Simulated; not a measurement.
```json
{"subject": "Lattice dynamics of BaF2 (Frankdicksonite, Fm-3m)", "lattice_ang": [[0.0, 3.1232, 3.1232], [3.1232, 0.0, 3.1232], [3.1232, 3.1232, 0.0]], "atoms": [["Ba", 1.0, 0.0, 0.0], ["F", 0.25, 0.25, 0.25], ["F", 0.75, 0.75, 0.75]], "method": "DFT PBE, scalar-relativistic, plane waves, PAW", "program": "unnamed code", "settings_of_one_run": "cutoff 420 eV, 6×6×6 k-mesh, 2×2×2 q-mesh, fixed occupations", "cost": "4 runs, 21 s in all on 4 threads of Arm Neoverse V1, shared host (the runs of this entry)", "notes": "The program’s warnings: phonon interpolation lacks quadrupole term. The program warns that the interpolation holds no quadrupole term, so branches close to Γ can be off in this crystal. Spin-orbit coupling is left out, which can matter for the heavy elements here. With the macroscopic field of the longitudinal modes the top of the zone-centre spectrum lies at 323 cm⁻¹, against 230 cm⁻¹ without it. The q mesh stands for a supercell only 8.8 Å across, so branches between the solved wavevectors are rough. These are harmonic frequencies at zero temperature: anharmonic shifts, linewidths and thermal expansion are left out.", "results": {"space_group_after_relaxation_within_0p01_a": "Fm-3m", "volume_per_atom": "20.3 Å³", "gap_on_the_k_mesh": "6.75 eV", "highest_optical_mode_at_the_zone_centre_no_lo_to_term": "230 cm⁻¹", "top_of_the_zone_centre_spectrum_with_the_field": "323 cm⁻¹", "lowest_optical_zone_centre_mode": "164 cm⁻¹", "mean_high_frequency_dielectric_constant": "2.34", "mean_static_dielectric_constant": "9.12", "largest_born_charge_third_of_the_trace": "2.59 e", "lowest_mode_on_the_q_mesh_acoustic_modes_at_gamma_apart": "64.8 cm⁻¹", "highest_frequency_on_the_path_or_at_a_solved_wavevector": "323 cm⁻¹", "zero_point_energy_per_atom": "31.5 meV", "heat_capacity_at_300_k": "23.4 J/(mol atoms K)", "vibrational_entropy_at_300_k": "33.3 J/(mol atoms K)", "debye_temperature_second_moment": "339 K", "imaginary_modes_on_the_2x2x2_q_mesh": "none"}}
```

[Logs are printed without paths, hosts, clocks, repeated set-up lines and the standing remarks that a program may print on its own settings, such as how far it seeks lower states.]

[Hosts, paths, dates, database ids (printed as entryN), source tags and the programs' standing remarks are cut or masked in the printed files.]
